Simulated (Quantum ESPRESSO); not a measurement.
**HRh: parallel and opposed starts**

A self-consistent run ends on one state, which hangs on the start. Several orders of HRh are started in Quantum ESPRESSO and their energies compared.

Calculated with Quantum ESPRESSO 7.5; PBEsol; plane waves with GBRV 1.5 PBEsol potentials, no spin-orbit coupling.

## 1. The starting structure

Symmetry: Fm-3m, No. 225, cubic system. The conventional cell has a = 4.025 Å, b = 4.025 Å, c = 4.025 Å, α = 90.00°, β = 90.00°, γ = 90.00°. Nearest to H lie 6 Rh at 2.01 Å. Rh has 6 H at 2.01 Å nearest. Farther neighbours are not listed.

The cell comes from Materials Project 2023-11-01, a database of computed structures, and need not be the stable phase.

## 2. Run 1, typed as ferro +

The signs are those of the starting moments on the seeded atoms, the atoms that are given a moment.

File pw.in:

```
&CONTROL
  calculation = 'scf'
  prefix = 'pwscf'
  outdir = './tmp'
  pseudo_dir = './pseudo'
  disk_io = 'nowf'
  tprnfor = .true.
  tstress = .true.
/
&SYSTEM
  ibrav = 0
  celldm(1) = 8
  nat = 2
  ntyp = 2
  ecutwfc = 40
  ecutrho = 280
  nbnd = 15
  occupations = 'smearing'
  smearing = 'fd'
  degauss = 0.00734986
  nspin = 2
  starting_magnetization(1) = 0
  starting_magnetization(2) = 0.0667
/
&ELECTRONS
  conv_thr = 4d-09
  electron_maxstep = 150
  mixing_beta = 0.3
/
ATOMIC_SPECIES
H       1.0080 h_pbesol_v1.4.uspp.F.UPF
Rh    102.9055 rh_pbesol_v1.4.uspp.F.UPF
CELL_PARAMETERS alat
   0.0000000000000    0.4753792397744    0.4753792397744
   0.4753792397744    0.0000000000000    0.4753792397744
   0.4753792397744    0.4753792397744    0.0000000000000
ATOMIC_POSITIONS crystal
H       0.5000000000    0.5000000000    0.5000000000
Rh      0.0000000000    0.0000000000    0.0000000000
K_POINTS automatic
12 12 12 0 0 0
```

Launch:

```sh
$ OMP_NUM_THREADS=1 mpirun -n 4 pw.x -nk 4 -in pw.in > pw.out
```

Output:

```text
Program PWSCF v.7.5 starts

     Message from routine setup:
     using ibrav=0 with symmetry is DISCOURAGED, use correct ibrav instead

     K-points division:     npool     =       4
     Subspace diagonalization in iterative solution of the eigenvalue problem:

     G-vector sticks info
     --------------------
     sticks:   dense  smooth     PW     G-vecs:    dense   smooth      PW
     Sum         559     313    109                 8657     3719     749

     Using Slab Decomposition

     bravais-lattice index     =            0
     lattice parameter (alat)  =       8.0000  a.u.
     unit-cell volume          =     110.0071 (a.u.)^3
     number of atoms/cell      =            2
     number of atomic types    =            2
     number of electrons       =        16.00
     number of Kohn-Sham states=           15
     kinetic-energy cutoff     =      40.0000  Ry
     charge density cutoff     =     280.0000  Ry
     scf convergence threshold =      4.0E-09
     mixing beta               =       0.3000
     number of iterations used =            8  plain     mixing
     Exchange-correlation= SLA  PW   PSX  PSC
                           (   1   4  10   8   0   0   0)

     celldm(1)=   8.000000  celldm(2)=   0.000000  celldm(3)=   0.000000
     celldm(4)=   0.000000  celldm(5)=   0.000000  celldm(6)=   0.000000

     crystal axes: (cart. coord. in units of alat)
               a(1) = (   0.000000   0.475379   0.475379 )
               a(2) = (   0.475379   0.000000   0.475379 )
               a(3) = (   0.475379   0.475379   0.000000 )

     reciprocal axes: (cart. coord. in units 2 pi/alat)
               b(1) = ( -1.051792  1.051792  1.051792 )
               b(2) = (  1.051792 -1.051792  1.051792 )
               b(3) = (  1.051792  1.051792 -1.051792 )

     PseudoPot. # 1 for H  read from file:
     h_pbesol_v1.4.uspp.F.UPF
     Pseudo is Ultrasoft, Zval =  1.0
     Generated by new atomic code, or converted to UPF format
     Using radial grid of  615 points,  2 beta functions with:
                l(1) =   0
                l(2) =   0
     Q(r) pseudized with  8 coefficients,  rinner =    0.700

     PseudoPot. # 2 for Rh read from file:
     rh_pbesol_v1.4.uspp.F.UPF
     Pseudo is Ultrasoft + core correction, Zval = 15.0
     Generated by new atomic code, or converted to UPF format
     Using radial grid of  969 points,  7 beta functions with:
                l(1) =   0
                l(2) =   0
                l(3) =   1
                l(4) =   1
                l(5) =   2
                l(6) =   2
                l(7) =   2
     Q(r) pseudized with  8 coefficients,  rinner =    1.200   1.200   1.200
                                                       1.200   1.200

     atomic species   valence    mass     pseudopotential
     H                 1.00     1.00800     H ( 1.00)
     Rh               15.00   102.90550     Rh( 1.00)

     Starting magnetic structure
     atomic species   magnetization
     H               0.000
     Rh              0.067

     48 Sym. Ops., with inversion, found

   Cartesian axes

     site n.     atom                  positions (alat units)
         1        H      tau(   1) = (   0.4753792   0.4753792   0.4753792  )
         2        Rh     tau(   2) = (   0.0000000   0.0000000   0.0000000  )

     number of k points=    72  Fermi-Dirac smearing, width (Ry)=  0.0073
                       cart. coord. in units 2pi/alat
        k(    1) = (   0.0000000   0.0000000   0.0000000), wk =   0.0005787
        k(    2) = (   0.0876493   0.0876493  -0.0876493), wk =   0.0046296
        k(    3) = (   0.1752986   0.1752986  -0.1752986), wk =   0.0046296
        k(    4) = (   0.2629480   0.2629480  -0.2629480), wk =   0.0046296
        k(    5) = (   0.3505973   0.3505973  -0.3505973), wk =   0.0046296
        [... 67 further k-points ...]

     Dense  grid:     8657 G-vectors     FFT dimensions: (  30,  30,  30)

     Smooth grid:     3719 G-vectors     FFT dimensions: (  24,  24,  24)

     Generating pointlists ...
     new r_m :   0.1961 (alat units)  1.5688 (a.u.) for type    1
     new r_m :   0.1961 (alat units)  1.5688 (a.u.) for type    2

     Initial potential from superposition of free atoms

     starting charge      15.4999, renormalised to      16.0000

     negative rho (up, down):  2.863E-02 2.503E-02
     Starting wfcs are   13 randomized atomic wfcs +    2 random wfcs

     Self-consistent Calculation

     iteration #  1     ecut=    40.00 Ry     beta= 0.30
     Davidson diagonalization with overlap
     ethr =  1.00E-02,  avg # of iterations =  4.6

     negative rho (up, down):  2.828E-02 2.664E-02

     total energy              =    -172.23589826 Ry
     estimated scf accuracy    <       0.60038870 Ry

     total magnetization       =     0.57 Bohr mag/cell
     absolute magnetization    =     0.59 Bohr mag/cell

     iteration #  2     ecut=    40.00 Ry     beta= 0.30
     Davidson diagonalization with overlap
     ethr =  3.75E-03,  avg # of iterations =  1.2

     negative rho (up, down):  2.758E-02 2.765E-02

     total energy              =    -172.30808337 Ry
     estimated scf accuracy    <       0.02013196 Ry

     total magnetization       =     0.58 Bohr mag/cell
     absolute magnetization    =     0.60 Bohr mag/cell

     iteration #  3     ecut=    40.00 Ry     beta= 0.30
     Davidson diagonalization with overlap
     ethr =  1.26E-04,  avg # of iterations =  2.4

     negative rho (up, down):  2.601E-02 2.899E-02

     total energy              =    -172.31284038 Ry
     estimated scf accuracy    <       0.00102530 Ry

     total magnetization       =     0.54 Bohr mag/cell
     absolute magnetization    =     0.57 Bohr mag/cell

     [... further iterations left out ...]

     iteration #  8     ecut=    40.00 Ry     beta= 0.30
     Davidson diagonalization with overlap
     ethr =  2.82E-07,  avg # of iterations =  2.0

     negative rho (up, down):  2.760E-02 2.738E-02

     total energy              =    -172.31384605 Ry
     estimated scf accuracy    <       0.00000422 Ry

     total magnetization       =     0.02 Bohr mag/cell
     absolute magnetization    =     0.02 Bohr mag/cell

     iteration #  9     ecut=    40.00 Ry     beta= 0.30
     Davidson diagonalization with overlap
     ethr =  2.64E-08,  avg # of iterations =  2.0

     negative rho (up, down):  2.747E-02 2.749E-02

     total energy              =    -172.31386706 Ry
     estimated scf accuracy    <       0.00000513 Ry

     total magnetization       =    -0.03 Bohr mag/cell
     absolute magnetization    =     0.03 Bohr mag/cell

     iteration # 10     ecut=    40.00 Ry     beta= 0.30
     Davidson diagonalization with overlap
     ethr =  2.64E-08,  avg # of iterations =  1.9

     negative rho (up, down):  2.748E-02 2.749E-02

     total energy              =    -172.31388498 Ry
     estimated scf accuracy    <       0.00000001 Ry

     total magnetization       =     0.00 Bohr mag/cell
     absolute magnetization    =     0.00 Bohr mag/cell

     iteration # 11     ecut=    40.00 Ry     beta= 0.30
     Davidson diagonalization with overlap
     ethr =  6.44E-11,  avg # of iterations =  2.4

     negative rho (up, down):  2.748E-02 2.749E-02

     Magnetic moment per site  (integrated on atomic sphere of radius R)
     atom   1 (R=0.196)  charge=  1.3004  magn=  0.0000
     atom   2 (R=0.196)  charge= 10.8410  magn=  0.0011

     End of self-consistent calculation

     Number of k-points >= 100: set verbosity='high' to print the bands.

     the Fermi energy is    18.7666 ev

!    total energy              =    -172.31388504 Ry
     estimated scf accuracy    <          2.0E-09 Ry
     smearing contrib. (-TS)   =      -0.00500303 Ry
     internal energy E=F+TS    =    -172.30888200 Ry

     The total energy is F=E-TS. E is the sum of the following terms:
     one-electron contribution =     -28.73716440 Ry
     hartree contribution      =      27.48395362 Ry
     xc contribution           =     -30.52697252 Ry
     ewald contribution        =    -140.52869870 Ry

     total magnetization       =     0.00 Bohr mag/cell
     absolute magnetization    =     0.00 Bohr mag/cell

     convergence has been achieved in  11 iterations

     negative rho (up, down):  2.748E-02 2.749E-02

     Forces acting on atoms (cartesian axes, Ry/au):

     atom    1 type  1   force =    -0.00000000    0.00000000    0.00000000
     atom    2 type  2   force =     0.00000000   -0.00000000   -0.00000000

     Total force =     0.000000     Total SCF correction =     0.000000

     Computing stress (Cartesian axis) and pressure

     negative rho (up, down):  2.748E-02 2.749E-02
          total   stress  (Ry/bohr**3)                   (kbar)     P=      -75.67
  -0.00051442  -0.00000000  -0.00000000          -75.67       -0.00       -0.00
  -0.00000000  -0.00051442  -0.00000000           -0.00      -75.67       -0.00
  -0.00000000  -0.00000000  -0.00051442           -0.00       -0.00      -75.67

=------------------------------------------------------------------------------=
   JOB DONE.
=------------------------------------------------------------------------------=
```

The job ended after 5.7 s (4 MPI ranks of Arm Neoverse V2, shared host; peak memory 0.23 GiB).

Spin moment in the atom's sphere by atom:

```tsv
atom	spin moment in the atom's sphere (μB)
H1	0.0000
Rh2	0.0011
```

Numbers from this step:

```
smearing term TS       : 0.06807 eV
pressure               : -7.567 GPa
magnetization          : 0 μB
absolute magnetization : 0 μB
final state            : non-magnetic
```

## 3. Run 2 (antiferro q=(0,1/2,1/2) +−)

The cell is doubled to 4 atoms to hold this order. The wavevector q is in fractions of the reciprocal vectors of the crystal's primitive cell, as the cells of these inputs are built from it; moments change sign between cells as cos(2π q·R).

File pw.in:

```
&CONTROL
  calculation = 'scf'
  prefix = 'pwscf'
  outdir = './tmp'
  pseudo_dir = './pseudo'
  disk_io = 'nowf'
  tprnfor = .true.
  tstress = .true.
/
&SYSTEM
  ibrav = 0
  celldm(1) = 8
  nat = 4
  ntyp = 3
  ecutwfc = 40
  ecutrho = 280
  nbnd = 24
  occupations = 'smearing'
  smearing = 'fd'
  degauss = 0.00734986
  nspin = 2
  starting_magnetization(1) = 0
  starting_magnetization(2) = 0.0667
  starting_magnetization(3) = -0.0667
/
&ELECTRONS
  conv_thr = 8d-09
  electron_maxstep = 150
  mixing_beta = 0.3
/
ATOMIC_SPECIES
H       1.0080 h_pbesol_v1.4.uspp.F.UPF
Rh1   102.9055 rh_pbesol_v1.4.uspp.F.UPF
Rh2   102.9055 rh_pbesol_v1.4.uspp.F.UPF
CELL_PARAMETERS alat
   0.0000000000000    0.4753792397744    0.4753792397744
   0.9507584795488    0.0000000000000    0.9507584795488
   0.9507584795488    0.4753792397744    0.4753792397744
ATOMIC_POSITIONS crystal
H       0.5000000000    0.0000000000    0.5000000000
H       0.5000000000    0.5000000000    0.5000000000
Rh1     0.0000000000    0.0000000000    0.0000000000
Rh2     0.0000000000    0.5000000000    0.0000000000
K_POINTS automatic
12 6 12 0 0 0
```

Output:

```text
[banner, memory and clock lines left out]
Program PWSCF v.7.5 starts

     Message from routine setup:
     using ibrav=0 with symmetry is DISCOURAGED, use correct ibrav instead

     bravais-lattice index     =            0
     lattice parameter (alat)  =       8.0000  a.u.
     unit-cell volume          =     220.0141 (a.u.)^3
     number of atoms/cell      =            4
     number of atomic types    =            3
     number of electrons       =        32.00
     number of Kohn-Sham states=           24
     kinetic-energy cutoff     =      40.0000  Ry
     charge density cutoff     =     280.0000  Ry
     scf convergence threshold =      8.0E-09
     mixing beta               =       0.3000
     number of iterations used =            8  plain     mixing
     Exchange-correlation= SLA  PW   PSX  PSC
                           (   1   4  10   8   0   0   0)

     celldm(1)=   8.000000  celldm(2)=   0.000000  celldm(3)=   0.000000
     celldm(4)=   0.000000  celldm(5)=   0.000000  celldm(6)=   0.000000

     crystal axes: (cart. coord. in units of alat)
               a(1) = (   0.000000   0.475379   0.475379 )
               a(2) = (   0.950758   0.000000   0.950758 )
               a(3) = (   0.950758   0.475379   0.475379 )

     reciprocal axes: (cart. coord. in units 2 pi/alat)
               b(1) = ( -1.051792  1.051792  1.051792 )
               b(2) = (  0.000000 -1.051792  1.051792 )
               b(3) = (  1.051792  1.051792 -1.051792 )

     PseudoPot. # 1 for H  read from file:
     h_pbesol_v1.4.uspp.F.UPF
     Pseudo is Ultrasoft, Zval =  1.0

     PseudoPot. # 2 for Rh read from file:
     rh_pbesol_v1.4.uspp.F.UPF
     Pseudo is Ultrasoft + core correction, Zval = 15.0

     PseudoPot. # 3 for Rh read from file:
     rh_pbesol_v1.4.uspp.F.UPF
     Pseudo is Ultrasoft + core correction, Zval = 15.0

     atomic species   valence    mass     pseudopotential
     H                 1.00     1.00800     H ( 1.00)
     Rh1              15.00   102.90550     Rh( 1.00)
     Rh2              15.00   102.90550     Rh( 1.00)

     Starting magnetic structure
     atomic species   magnetization
     H               0.000
     Rh1             0.067
     Rh2            -0.067

     16 Sym. Ops., with inversion, found

   Cartesian axes

     site n.     atom                  positions (alat units)
         1        H      tau(   1) = (   0.4753792   0.4753792   0.4753792  )
         2        H      tau(   2) = (   0.9507585   0.4753792   0.9507585  )
         3        Rh1    tau(   3) = (   0.0000000   0.0000000   0.0000000  )
         4        Rh2    tau(   4) = (   0.4753792   0.0000000   0.4753792  )

     number of k points=   100  Fermi-Dirac smearing, width (Ry)=  0.0073

     Number of k-points >= 100: set verbosity='high' to print them.

     Dense  grid:    17401 G-vectors     FFT dimensions: (  30,  60,  50)

     Smooth grid:     7531 G-vectors     FFT dimensions: (  24,  45,  40)

     Generating pointlists ...
     new r_m :   0.1961 (alat units)  1.5688 (a.u.) for type    1
     new r_m :   0.1961 (alat units)  1.5688 (a.u.) for type    2
     new r_m :   0.1961 (alat units)  1.5688 (a.u.) for type    3

     Initial potential from superposition of free atoms

     starting charge      30.9998, renormalised to      32.0000

     negative rho (up, down):  5.390E-02 5.390E-02
     Starting wfcs are   26 randomized atomic wfcs

     Self-consistent Calculation

     iteration #  1     ecut=    40.00 Ry     beta= 0.30
     Davidson diagonalization with overlap
     ethr =  1.00E-02,  avg # of iterations =  3.2

     negative rho (up, down):  5.484E-02 5.484E-02

     total energy              =    -344.47699287 Ry
     estimated scf accuracy    <       1.18509059 Ry

     total magnetization       =    -0.00 Bohr mag/cell
     absolute magnetization    =     0.68 Bohr mag/cell

     iteration #  2     ecut=    40.00 Ry     beta= 0.30
     Davidson diagonalization with overlap
     ethr =  3.70E-03,  avg # of iterations =  1.9

     negative rho (up, down):  5.509E-02 5.509E-02

     total energy              =    -344.61195981 Ry
     estimated scf accuracy    <       0.04933279 Ry

     total magnetization       =    -0.00 Bohr mag/cell
     absolute magnetization    =     0.59 Bohr mag/cell

     [... further iterations left out ...]

     iteration # 10     ecut=    40.00 Ry     beta= 0.30
     Davidson diagonalization with overlap
     ethr =  6.41E-10,  avg # of iterations =  2.0

     negative rho (up, down):  5.488E-02 5.488E-02

     total energy              =    -344.62777007 Ry
     estimated scf accuracy    <       0.00000003 Ry

     total magnetization       =     0.00 Bohr mag/cell
     absolute magnetization    =     0.00 Bohr mag/cell

     iteration # 11     ecut=    40.00 Ry     beta= 0.30
     Davidson diagonalization with overlap
     ethr =  9.54E-11,  avg # of iterations =  2.0

     negative rho (up, down):  5.488E-02 5.488E-02

     Magnetic moment per site  (integrated on atomic sphere of radius R)
     atom   1 (R=0.196)  charge=  1.2998  magn= -0.0000
     atom   2 (R=0.196)  charge=  1.2998  magn=  0.0000
     atom   3 (R=0.196)  charge= 10.8398  magn=  0.0000
     atom   4 (R=0.196)  charge= 10.8398  magn=  0.0000

     End of self-consistent calculation

     Number of k-points >= 100: set verbosity='high' to print the bands.

     the Fermi energy is    18.7667 ev

!    total energy              =    -344.62777008 Ry
     estimated scf accuracy    <          2.3E-09 Ry
     smearing contrib. (-TS)   =      -0.01000607 Ry
     internal energy E=F+TS    =    -344.61776401 Ry

     The total energy is F=E-TS. E is the sum of the following terms:
     one-electron contribution =     -57.47408378 Ry
     hartree contribution      =      54.96759902 Ry
     xc contribution           =     -61.05388185 Ry
     ewald contribution        =    -281.05739741 Ry

     total magnetization       =     0.00 Bohr mag/cell
     absolute magnetization    =     0.00 Bohr mag/cell

     convergence has been achieved in  11 iterations

     negative rho (up, down):  5.488E-02 5.488E-02

     Forces acting on atoms (cartesian axes, Ry/au):

     atom    1 type  1   force =     0.00000000    0.00000000   -0.00000000
     atom    2 type  1   force =    -0.00000000   -0.00000000    0.00000000
     atom    3 type  2   force =     0.00000000   -0.00000000    0.00000000
     atom    4 type  3   force =     0.00000000   -0.00000000    0.00000000

     Total force =     0.000000     Total SCF correction =     0.000000

     Computing stress (Cartesian axis) and pressure

     negative rho (up, down):  5.488E-02 5.488E-02
          total   stress  (Ry/bohr**3)                   (kbar)     P=      -75.94
  -0.00051546  -0.00000000   0.00000000          -75.83       -0.00        0.00
  -0.00000000  -0.00051659  -0.00000000           -0.00      -75.99       -0.00
  -0.00000000  -0.00000000  -0.00051659           -0.00       -0.00      -75.99
```

Elapsed: 33 s, on 4 MPI ranks; peak memory 0.39 GiB.

The spin moment in the atom's sphere vanishes on all atoms.

Read from the output:

```
smearing term TS       : 0.1361 eV
pressure               : -7.594 GPa
magnetization          : 0 μB
absolute magnetization : 0 μB
final state            : non-magnetic
```

(Continued in part 2 of 2.)

[Logs and program files are shortened in this print: banners, set-up blocks, solver, clock and traceback lines can be left out without a mark of their own.]

[Logs are printed without paths, hosts, clocks, repeated set-up lines and the standing remarks that a program may print on its own settings, such as how far it seeks lower states.]

[Hosts, paths, dates, database ids (printed as entryN), source tags and the programs' standing remarks are cut or masked in the printed files.]

[Where a cell is said to come from a database of computed structures, the database is the Materials Project.]
